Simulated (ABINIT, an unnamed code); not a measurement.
CsBH4 (F-43m), treated twice.

It takes space group F-43m (No. 216, cubic). Conventional cell: a = 7.332 Å, b = 7.332 Å, c = 7.332 Å, α = 90.00°, β = 90.00°, γ = 90.00°. Nearest to Cs lie 12 H at 3.12 Å and 6 B at 3.67 Å. Nearest to B lie 4 H at 1.23 Å and 6 Cs at 3.67 Å. H has 1 B at 1.23 Å and 3 H at 2.00 Å and 3 Cs at 3.12 Å nearest. Farther neighbours are not listed.

```
Cs B H
1.0
     0.00000    3.66599    3.66599
     3.66599    0.00000    3.66599
     3.66599    3.66599    0.00000
Cs B H
1 1 4
Direct
  0.00000 0.00000 0.00000
  0.50000 0.50000 0.50000
  0.59662 0.59662 0.59662
  0.21014 0.59662 0.59662
  0.59662 0.59662 0.21014
  0.59662 0.21014 0.59662
```

The cell and positions are those that the Materials Project relaxed with its own functionals (PBE, PBE+U or r2SCAN), kept fixed. Spin-orbit coupling is left out unless a run names it.

The first (ABINIT, G0W0 on LDA, norm-conserving files, 2×2×2 mesh, 73 bands, screening to 114.3 eV, Godby-Needs plasmon pole) moved the gap on the mesh from 5.30 eV to 8.00 eV.

Question: What gap does the second give (ABINIT, G0W0 on LDA, norm-conserving files, 2×2×2 mesh, 73 bands, screening to 114.3 eV, contour deformation)?

7.98 eV, that is −0.01 eV from the first. These two treatments agree here; that need not hold for other pole counts or grids.

In the G0W0 run levels were corrected at 2 k points alone, so a gap called «on the mesh» is the least over those, and an edge elsewhere would be missed.

The 2×2×2 mesh is coarse for this cell, which bears on the long-range parts of exchange and screening.

Measured cost of this study's runs, whether or not they are used above (ABINIT, LDA, CsBH4, 6 atoms, cutoff 34 Ha), all on 1 thread of Arm Neoverse V2, shared host:

| run | k-mesh | bands | screening cutoff | frequencies | wall time |
| --- | --- | --- | --- | --- | --- |
| SCF | 6×6×6 | – | – | – | 61 s |
| states at fixed density | 2×2×2 | 184 | – | – | 2 min |
| screening | 2×2×2 | 73 | 4.2 Ha | plasmon pole | 10 s |
| G0W0 self-energy | 2×2×2 | 73 | 4.2 Ha | plasmon pole | 12 s |
| screening | 2×2×2 | 73 | 4.2 Ha | – | 13 s |
| G0W0 self-energy | 2×2×2 | 73 | 4.2 Ha | contour deformation | 8.9 s |

Each time is that of one step. Some steps read the files of earlier runs, which need not all be listed here.

[Paths, hosts, dates, memory and timing lines, banners, echoed tables and standing remarks are left out of the program output.]

[Logs are printed without paths, hosts, clocks, repeated set-up lines and the standing remarks that a program may print on its own settings, such as how far it seeks lower states.]

[Runs of the session that timed out or met a known fault of the program may be left out.]

[Hosts, paths, dates, database ids (printed as entryN), source tags and the programs' standing remarks are cut or masked in the printed files.]

[G0W0 gaps are taken among the corrected bands and points alone; a level outside them can change the order at an edge.]

[Where the unnamed code stands beside ABINIT at settings called matched, ABINIT's density can come from a denser mesh and the files from another edition; pairs whose starting gaps differed by over 0.03 eV were left out, so agreement reads better than it is.]
